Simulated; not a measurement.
# Band gap of InSe (layers cut from the bulk crystal) from density functionals to GW

Which level of theory is worth its cost for the gap of InSe (layers cut from the bulk crystal)?

Calculated with an electronic-structure code; density functionals, hybrids and G0W0, plane waves, PAW.

### Step 1. Set-up

The cell holds 4 atoms: 2 Se and 2 In. Cell: a = 4.028 Å, b = 4.028 Å, c = 34.000 Å, α = 90.0°, β = 90.0°, γ = 120.0°. It derives from InSe. Vacuum lies along c.

The structure was relaxed with PBE-D3(BJ). At the settings of the band run the largest force is still 0.07 eV/Å. The runs that relaxed it are not among those shown. The default PAW set here is soft_1. Its files were made with PBE. The Coulomb interaction is cut off across the vacuum.

### Step 2. PBE on the 6×6×1 mesh

The cheap functional maps the bands first; the places of the edges decide which points the dearer methods must see.

This step: DFT, PBE, plane waves, PAW.

input.yaml reads:

```yaml
crystal:
  lattice:
    - [4.0283038166, 0.0, 0.0]
    - [-2.0141519083, 3.4886134394, 0.0]
    - [0.0, 0.0, 34.0]
  atoms:
    - { symbol: Se, position: [0.3333333333, 0.6666666667, 0.4208363843] }
    - { symbol: In, position: [0.6666666667, 0.3333333333, 0.4589065086] }
    - { symbol: In, position: [0.6666666667, 0.3333333333, 0.5410934914] }
    - { symbol: Se, position: [0.3333333333, 0.6666666667, 0.5791636157] }
  periodic: [true, true, false]
kpoints:
  mp_grid: { grid: [6, 6, 1] }
  band_path:
    path:
      - [0, 0, 0]
      - [0.5, 0, 0]
      - [0.3333333333333, 0.3333333333333, 0]
      - [0, 0, 0]
    npoints: 10
hamiltonian:
  xc: pbe
  pseudopotentials: { kind: paw, paw: { folder: "./paw" } }
scf:
  occupations: { method: fermi_dirac, width: 0.02 }
  n_extra_bands: 5
output:
  eigenvalues: true
  forces: true
  stress: true
  write_density: true
  write_potential: true
  elf: true
  volumetric_format: npy
```

Launch:

```
$ dft run input.yaml --threads 3 --pin off --max-ram 92160MiB --backend cuda --events-out ev --progress --plain --runs-dir out --devices 1 --max-vram 13GiB
```

Numbers of over 12 decimals in the logs are rounded to 6 here.

Log:

```text
scf.n_extra_bands = 5 over 29 filled bands (N_el = 58.0): the run solves 34 bands
GPUs: using 1 of 1 available (devices: 1).
Engine: dft, x86_64-unknown-linux-gnu
Pseudopotentials: kind: paw
Pseudopotential: Se, paw, valence charge 16, recommended cutoff 420 eV (normal), <dir>
Pseudopotential: In, paw, valence charge 13, recommended cutoff 420 eV (normal), <dir>
Functional definition: PBE
  parameter kappa = 0.804
  parameter beta = 0.066725
  exchange = pbe_x(kappa = kappa, mu = beta*pi^2/3)
  correlation = pbe_c(beta = beta)
device memory: the entry about to start is reckoned to put 6.1 GiB on a device that reports 71.3 GiB free (of which the cap on the GPU budget leaves the run 13.0 GiB)
GPU FFT provider: cuFFT
GPU libraries: cuBLAS 13.8.2, cuFFT 12.4.0, cuSOLVER 12.3.4
Crystal: 4 atoms, lattice volume = 477.809 Å³
Basis set: ecut = 420 eV, 9353 PW (Γ), exchange–correlation on 54×54×480 points (8 copies of the dense FFT grid, shifted against one another)
Bands: 34, of which v1, the nominal top of the filled ones, is band 29 counted from 1 (28 counted from 0)
Symmetry: 12 space group operations
Space group: P-6m2 (ITA 187), of the structure as read, at distance tolerance 7.8e-5 Å
k-points: 7 of 36 (time reversal used)
Non-local potential: Se, projectors of the file, l = 0: 2, l = 1: 2, l = 2: 3, l = 3: 1
Non-local potential: In, projectors of the file, l = 0: 2, l = 1: 2, l = 2: 2, l = 3: 1
PAW form: soft (Blöchl's): semilocal exchange-correlation on the pseudo side does not see the compensation charge
PAW one-centre angular grid: Se, 590 points (default); XC on 64 Gauss nodes
PAW one-centre angular grid: In, 590 points (default); XC on 64 Gauss nodes
Initial density: superposition of atomic densities (neutral atoms: chi_scale 0, normalization atom)
Initial wavefunctions: pseudopotential atomic-orbital guess
GPU buffer pool allocated for 174960 grid points (all kernels)
GPU transforms: local potential and band sums: pruned to the plane-wave sphere, on 27×27×225
Functional: x = pbe(κ = 0.804, μ = 0.219515), c = pbe(β = 0.066725)
SCF iter   1: F=—  HF=-22136.544026 eV  |F-HF|=—  |Δ(HF+E_count)|=         —  Δρ=1.46e-2  dr2=1.98e0  ethr=3.10e-3  ⟨swp⟩=14.0  Hψ=1354  notcnv=0
preconditioner: auto → Resta (q_TF=auto, 1.920 Å⁻¹)  ε∞=1.6  [insulator: Δε(μ)=1.709 eV  Ē_g=13.159 eV  σ=0.020 eV  W_gap=1.00  n_scr=62 (ndim 8)  ℏωp=10.5 eV  f_vac=0.731  D(μ)=0.00/eV (n_scr^D=0)  ε∞_Penn≈1.6  vacuum switching on, ρ_ref=1.3e-2 e/Å³]
SCF iter   2: F=—  HF=-22136.170961 eV  |F-HF|=—  |Δ(HF+E_count)|=   3.73e-1  Δρ=7.56e-3  dr2=6.86e-1  ethr=3.10e-3  ⟨swp⟩=4.3  Hψ=481  notcnv=0  defer=7
SCF iter   3: F=—  HF=-22136.087351 eV  |F-HF|=—  |Δ(HF+E_count)|=   8.36e-2  Δρ=4.43e-3  dr2=1.41e-1  ethr=1.18e-3  ⟨swp⟩=3.9  Hψ=419  notcnv=0  defer=7
SCF iter   4: F=—  HF=-22136.078490 eV  |F-HF|=—  |Δ(HF+E_count)|=   8.86e-3  Δρ=1.98e-3  dr2=2.42e-2  ethr=2.42e-4  ⟨swp⟩=2.7  Hψ=358  notcnv=0  defer=7
SCF iter   5: F=—  HF=-22136.076748 eV  |F-HF|=—  |Δ(HF+E_count)|=   1.74e-3  Δρ=4.40e-4  dr2=9.98e-4  ethr=4.17e-5  ⟨swp⟩=3.1  Hψ=427  notcnv=0  defer=7
SCF iter   6: F=—  HF=-22136.077020 eV  |F-HF|=—  |Δ(HF+E_count)|=   2.71e-4  Δρ=1.20e-4  dr2=4.88e-5  ethr=1.72e-6  ⟨swp⟩=3.3  Hψ=547  notcnv=0  defer=7
SCF iter   7: F=—  HF=-22136.077184 eV  |F-HF|=—  |Δ(HF+E_count)|=   1.65e-4  Δρ=3.77e-5  dr2=4.34e-6  ethr=8.42e-8  ⟨swp⟩=3.0  Hψ=426  notcnv=0  defer=6
SCF iter   8: F=—  HF=-22136.077202 eV  |F-HF|=—  |Δ(HF+E_count)|=   1.73e-5  Δρ=7.30e-6  dr2=2.55e-7  ethr=7.49e-9  ⟨swp⟩=2.9  Hψ=471  notcnv=0  defer=6
SCF iter   9: F=-22136.077201 eV  HF=-22136.077201 eV  |F-HF|=5.05e-8  |Δ(HF+E_count)|=   5.39e-7  Δρ=3.85e-6  dr2=3.89e-8  ethr=1.72e-10  ⟨swp⟩=21.7  Hψ=2831  notcnv=0
SCF 1 converged in 9 iterations: F = -22136.077201 eV  dr2 = 3.89e-8
[...]
device memory: the entry about to start is reckoned to put 4.1 GiB on a device that reports 74.7 GiB free (of which the cap on the GPU budget leaves the run 13.0 GiB)
NSCF: frozen V_eff on 31 k-points
WARN: The output density's exchange-correlation potential varies sharply where the density is thin. Do not read a vacuum level from v_tot or v_xc, or from such a field of the output density. On a cell that repeats whose density bears no net charge and no dipole along the vacuum's axis use v_es (v_loc + v_h of the components); under efield.dipole_correction with no amplitude use v_es + v_field, which holds any externa [...]
SCF converged after 9 iterations
Free energy (F): -22136.077201 eV
Harris-Foulkes:  -22136.077201 eV  (|F-HF|=5.05e-8)
Internal energy: -22136.077201 eV  (E = F + TS)
E sigma→0 (E₀):  -22136.077201 eV
Fermi energy:    -5.159811 eV
--- Per-component energies (eV) ---
  E_band       = -1634.489258
  E_kinetic    = 657.163690
  E_local      = -136197.251349  (includes V_loc(G=0)·N_el)
  E_nonlocal   = -54.369976
  E_hartree    = 67624.886731
  E_xc         = -455.128584
  E_vxc        = -358.158766  (∫ρ·V_xc dr)
  E_paw        = -12679.372982  (= ΣΔE_a)
  E_vpaw       = -931.654538  (= ΣTr[D̂ρ^β])
  E_aug_tail   = -0.000450  (compensation charges beyond the density's cutoff)
  E_ewald      = 58967.995719
  E_smearing   = -0.000000  (= −TS)
  E_closure    = 0.000000  (closes the sum)
  Σ components = -22136.077201   (vs F -22136.077201, Δ=0.00e0)
--- Forces (eV/Å), atoms counted from 1 ---
  atom   1  Se    -0.00000000    -0.00000000    -0.07313143
  atom   2  In     0.00000000     0.00000000    -0.06070126
  atom   3  In     0.00000000     0.00000000     0.06070126
  atom   4  Se    -0.00000000    -0.00000000     0.07313143
  max |Σ_I F_I| component: 3.98e-17 eV/Å
--- 2D stress c σ (N/m, compression-positive) ---
        1.101733      -0.000000       0.000000
       -0.000000       1.101733       0.000000
        0.000000       0.000000       0.000000
  P = ½ c Tr σ = 1.1017 N/m
--- Band table (eV; the first three rows and the last of 7) ---
  k-point 0: bands = [... 25 lower, -6.4382, -6.3646, -6.3646, -6.0586, -4.3656, -3.1482, -0.9146, -0.9146, ... 1 higher]
  k-point 1: bands = [... 25 lower, -7.3831, -6.7433, -6.6354, -5.9900, -3.4513, -2.4829, -1.5791 (-1.5791°), -0.7131, ... 1 higher]
  k-point 2: bands = [... 25 lower, -7.6801, -7.2545, -7.0966, -6.3294, -3.4732, -3.3496, -1.4472, -1.1609, ... 1 higher]
  k-point 6: bands = [... 25 lower, -8.7165, -7.7046, -7.2468, -7.0580, -3.4145, -2.8806, -1.9436, -0.9341, ... 1 higher]
  ° read free of the cell's end (the report's vacuum.weakly_bound_levels)
```

Wall time 25 s (1 × NVIDIA H100 80GB HBM3 (shared by 6 runs) with 3 threads of AMD EPYC 7R13 (Zen 3), shared host); peak memory 1.1 GiB; 5.5 s of CPU time.

This step gave:

| Quantity | Value |
| --- | --- |
| filled bands | 29 |
| gap | 1.622 eV |
| valence top at | k = (0.100, 0.100, 0.000) |
| conduction bottom at | Γ |
| least direct gap | 1.693 eV |
| cell height | 34 Å |
| thickness between outer atoms | 5.383 Å |
| ionisation potential (top face) | 5.987 eV |
| electron affinity (top face) | 4.366 eV |

The gap is indirect, with the least direct gap 0.07 eV higher.

### Step 3. PBE+SOC on the 6×6×1 mesh

The many-body steps leave out spin-orbit coupling, so its effect is taken from a two-component run, with twice the bands.

This step: DFT, PBE with spin-orbit coupling, plane waves, PAW.

input.yaml, as its differences from that of step 2:

```diff
@@ -22,6 +22,9 @@
   xc: pbe
-  pseudopotentials: { kind: paw, paw: { folder: "./paw" } }
+  pseudopotentials: { kind: paw_fr, paw: { folder: "./paw" } }
 scf:
-  occupations: { method: fermi_dirac, width: 0.02 }
-  n_extra_bands: 5
+  occupations: { method: fixed }
+  n_extra_bands: 10
+magnetization:
+  noncollinear: true
+  spin_orbit: true
 output:
```

Log:

```text
[...]
GPUs: using 1 of 1 available (devices: 1).
[...]
non-collinear run that drives no moment, with spin-orbit: no starting moment large enough to seed its density (crystal.atoms[].spin), no starting occupations that ask for one, no magnetisation constraint and no magnetic field, so the semilocal B_xc is pinned to zero
[...]
GPU FFT provider: cuFFT
GPU libraries: cuBLAS 13.8.2, cuFFT 12.4.0, cuSOLVER 12.3.4
Crystal: 4 atoms, lattice volume = 477.809 Å³
Basis set: ecut = 420 eV, 9353 PW (Γ), exchange–correlation on 54×54×480 points (8 copies of the dense FFT grid, shifted against one another)
Bands: 68, of which v1, the nominal top of the filled ones, is band 58 counted from 1 (57 counted from 0)
Symmetry: 12 space group operations + 12 with time reversal
[...]
k-points: 7 of 36 (time reversal used)
[...]
atom   1  Se     0.00000000    -0.00000000    -0.06979014
  atom   2  In     0.00000000     0.00000000    -0.05511241
  atom   3  In     0.00000000     0.00000000     0.05511241
  atom   4  Se     0.00000000    -0.00000000     0.06979014
  max |Σ_I F_I| component: 3.48e-17 eV/Å
--- 2D stress c σ (N/m, compression-positive) ---
        1.078418      -0.000000       0.000000
        0.000000       1.078418       0.000000
        0.000000       0.000000       0.000000
  P = ½ c Tr σ = 1.0784 N/m
--- Band table (eV; the first three rows and the last of 7) ---
  k-point 0: bands = [... 54 lower, -6.2196, -6.2196, -5.9911, -5.9911, -4.3572, -4.3572, -3.1554, -3.1554, ... 6 higher]
  k-point 1: bands = [... 54 lower, -6.6426, -6.6426, -5.9634, -5.9634, -3.4432, -3.4432, -2.4933, -2.4933, ... 6 higher]
  k-point 2: bands = [... 54 lower, -7.1095, -7.1095, -6.3113, -6.3113, -3.4755, -3.4755, -3.3390, -3.3390, ... 6 higher]
  k-point 6: bands = [... 54 lower, -7.2769, -7.2205, -7.1007, -7.0072, -3.4197, -3.3960, -2.9465, -2.8095, ... 6 higher]
  ° read free of the cell's end (the report's vacuum.weakly_bound_levels)
[key lines of the parts left out:]
SCF converged after 9 iterations
Magnetization: |M| = 0.0000 μB,  M = (+0.0000, +0.0000, +0.0000) μB
Free energy (F): -22140.246282 eV
Fermi energy:    -5.963387 eV
```

Elapsed: 23 s, on 1 × NVIDIA H100 80GB HBM3 (shared by 6 runs) with 3 threads; peak memory 1.9 GiB.

This step gave:

```
filled bands                    : 58
gap                             : 1.599 eV
valence top at                  : k = (0.067, 0.067, 0.000)
conduction bottom at            : Γ
least direct gap                : 1.634 eV
cell height                     : 34 Å
thickness between outer atoms   : 5.383 Å
ionisation potential (top face) : 5.956 eV
electron affinity (top face)    : 4.357 eV
```

The gap stands −0.02 eV against PBE.

### Step 4. r2SCAN on the 6×6×1 mesh

r2SCAN sits between gradient functionals and hybrids in what it does to gaps, at little more than semilocal cost.

This step: DFT, r2SCAN, plane waves, PAW.

input.yaml, the sections that differ from step 3:

```yaml
kpoints:
  mp_grid: { grid: [6, 6, 1] }
  band_path:
    path:
      - [0.0, 0.0, 0.0]
      - [0.5, 0.0, 0.0]
      - [0.3333333333, 0.3333333333, 0.0]
      - [0.1, 0.1, 0.0]
    npoints: 1
hamiltonian:
  xc: r2scan
  pseudopotentials: { kind: paw, paw: { folder: "./paw" } }
scf:
  occupations: { method: fixed }
  n_extra_bands: 5
# crystal, output: as in step 3
# magnetization: removed
```

Log:

```text
[...]
GPUs: using 1 of 1 available (devices: 1).
[...]
GPU FFT provider: cuFFT
GPU libraries: cuBLAS 13.8.2, cuFFT 12.4.0, cuSOLVER 12.3.4
Crystal: 4 atoms, lattice volume = 477.809 Å³
Basis set: ecut = 500 eV, 12225 PW (Γ), exchange–correlation on 120×120×1000 points (64 copies of the dense FFT grid, shifted against one another)
[...]
k-point 1: bands = [... 25 lower, -7.7339, -7.0967, -6.9858, -6.2946, -3.3631, -2.3821, -1.4372 (-1.4372°), -0.6604, ... 1 higher]
  k-point 2: bands = [... 25 lower, -8.0397, -7.6211, -7.4587, -6.6526, -3.4725, -3.2740, -1.3128, -1.0299, ... 1 higher]
  k-point 6: bands = [... 25 lower, -9.1034, -8.0701, -7.6103, -7.4095, -3.4933, -2.8082, -1.9123, -0.8203, ... 1 higher]
  ° read free of the cell's end (the report's vacuum.weakly_bound_levels)
[key lines of the parts left out:]
SCF converged after 9 iterations
Free energy (F): -22182.694690 eV
Fermi energy:    -6.294572 eV
P = ½ c Tr σ = -0.2974 N/m
```

The job ended after 18 s (1 × NVIDIA H100 80GB HBM3 (shared by 6 runs) with 3 threads; peak memory 1.6 GiB).

This step gave:

* gap: 2.048 eV
* valence top at: k = (0.100, 0.100, 0.000)
* conduction bottom at: Γ
* least direct gap: 2.103 eV
* ionisation potential (top face): 6.292 eV
* electron affinity (top face): 4.244 eV

The gap stands +0.43 eV against PBE.

### Step 5. HSE06 on the 6×6×1 mesh

HSE06 mixes in a quarter of exact exchange at short range. Exchange couples all pairs of k points, which makes a full band path dear, so levels are read on the mesh and at chosen points.

This step: DFT, HSE06, plane waves, PAW.

input.yaml, as its differences from that of step 4:

```diff
@@ -21,3 +21,3 @@
 hamiltonian:
-  xc: r2scan
+  xc: hse06
   pseudopotentials: { kind: paw, paw: { folder: "./paw" } }
@@ -26,6 +26,5 @@
   n_extra_bands: 5
+  convergence: { dr2_threshold: 1.0e-10 }
 output:
   eigenvalues: true
-  forces: true
-  stress: true
   write_density: true
```

Log:

```text
[...]
GPUs: using 1 of 1 available (devices: 1).
[...]
davidson cushion auto → on  (no smearing: the cushion is to keep the highest requested band from converging to the state above it; pin scf.eigensolver.cushion to override)
[...]
GPU FFT provider: cuFFT
GPU libraries: cuBLAS 13.8.2, cuFFT 12.4.0, cuSOLVER 12.3.4
Crystal: 4 atoms, lattice volume = 477.809 Å³
Basis set: ecut = 420 eV, 9353 PW (Γ)
[...]
k-point 0: bands = [... 25 lower, -7.0678, -6.9881, -6.9881, -6.5944, -4.1353, -2.8791, -0.5704, -0.5704, ... 1 higher]
  k-point 1: bands = [... 25 lower, -8.0868, -7.3978, -7.2836, -6.5402, -3.1789, -2.2316, -1.2632, -0.3802, ... 1 higher]
  k-point 2: bands = [... 25 lower, -8.4329, -7.9555, -7.7900, -6.9045, -3.3525, -3.0583, -1.1850, -0.8725, ... 1 higher]
  k-point 6: bands = [... 25 lower, -9.5527, -8.4731, -7.9831, -7.6704, -3.3625, -2.5403, -1.7414, -0.6398, ... 1 higher]
  the weakly bound empty levels are not read free of the cell's end (exact_exchange)
[key lines of the parts left out:]
Free energy (F): -22147.097382 eV
Fermi energy:    -6.540171 eV
```

The job ended after 59 s (1 × NVIDIA H100 80GB HBM3 (shared by 6 runs) with 3 threads; peak memory 1.8 GiB).

Numbers from this step:

| Quantity | Value |
| --- | --- |
| gap | 2.402 eV |
| valence top at | k = (0.100, 0.100, 0.000) |
| conduction bottom at | Γ |
| least direct gap | 2.459 eV |
| ionisation potential (top face) | 6.538 eV |
| electron affinity (top face) | 4.135 eV |

The gap stands +0.78 eV against PBE.

### Step 6. PBE0 on the 6×6×1 mesh

PBE0 keeps its quarter of exact exchange at all distances, which suits crystals with ε∞ near 4 best.

This step: DFT, PBE0, plane waves, PAW.

input.yaml, as its differences from that of step 5:

```diff
@@ -21,3 +21,3 @@
 hamiltonian:
-  xc: hse06
+  xc: pbe0
   pseudopotentials: { kind: paw, paw: { folder: "./paw" } }
@@ -26,3 +26,2 @@
   n_extra_bands: 5
-  convergence: { dr2_threshold: 1.0e-10 }
 output:
```

Log:

```text
[...]
GPUs: using 1 of 1 available (devices: 1).
[...]
GPU FFT provider: cuFFT
GPU libraries: cuBLAS 13.8.2, cuFFT 12.4.0, cuSOLVER 12.3.4
Crystal: 4 atoms, lattice volume = 477.809 Å³
Basis set: ecut = 420 eV, 9353 PW (Γ)
Bands: 34, of which v1, the nominal top of the filled ones, is band 29 counted from 1 (28 counted from 0)
Symmetry: 12 space group operations
[...]
k-points: 7 of 36 (time reversal used)
[...]
k-point 0: bands = [... 25 lower, -7.4188, -7.3347, -7.3347, -6.9513, -3.8362, -2.5592, -0.2075, -0.2075, ... 1 higher]
  k-point 1: bands = [... 25 lower, -8.4613, -7.7547, -7.6363, -6.8927, -2.8511, -1.8960, -0.9114, -0.0539, ... 1 higher]
  k-point 2: bands = [... 25 lower, -8.8182, -8.3223, -8.1522, -7.2591, -3.0301, -2.7183, -0.8346, -0.5178, ... 1 higher]
  k-point 6: bands = [... 25 lower, -9.9544, -8.8635, -8.3558, -8.0332, -3.0404, -2.1851, -1.3909, -0.2784, ... 1 higher]
  the weakly bound empty levels are not read free of the cell's end (exact_exchange)
[key lines of the parts left out:]
Free energy (F): -22145.560673 eV
Fermi energy:    -6.892683 eV
```

Wall time 44 s (1 × NVIDIA H100 80GB HBM3 (shared by 6 runs) with 3 threads); peak memory 1.7 GiB; 45 s of CPU time.

This step gave:

```yaml
gap: 3.054 eV
valence_top_at: k = (0.100, 0.100, 0.000)
conduction_bottom_at: Γ
least_direct_gap: 3.115 eV
ionisation_potential_top_face: 6.890 eV
electron_affinity_top_face: 3.836 eV
```

The gap stands +1.43 eV against PBE.

(Continued in part 2 of 2.)

[Paths, hosts, dates, memory and timing lines, banners, echoed tables and standing remarks are left out of the program output.]

[Logs are printed without paths, hosts, clocks, repeated set-up lines and the standing remarks that a program may print on its own settings, such as how far it seeks lower states.]

[Runs of the session that timed out or met a known fault of the program may be left out.]

[Cells called generated may have been cut or substituted from an entry of the Crystallography Open Database or the Materials Project.]

[Hosts, paths, dates, database ids (printed as entryN), source tags and the programs' standing remarks are cut or masked in the printed files.]
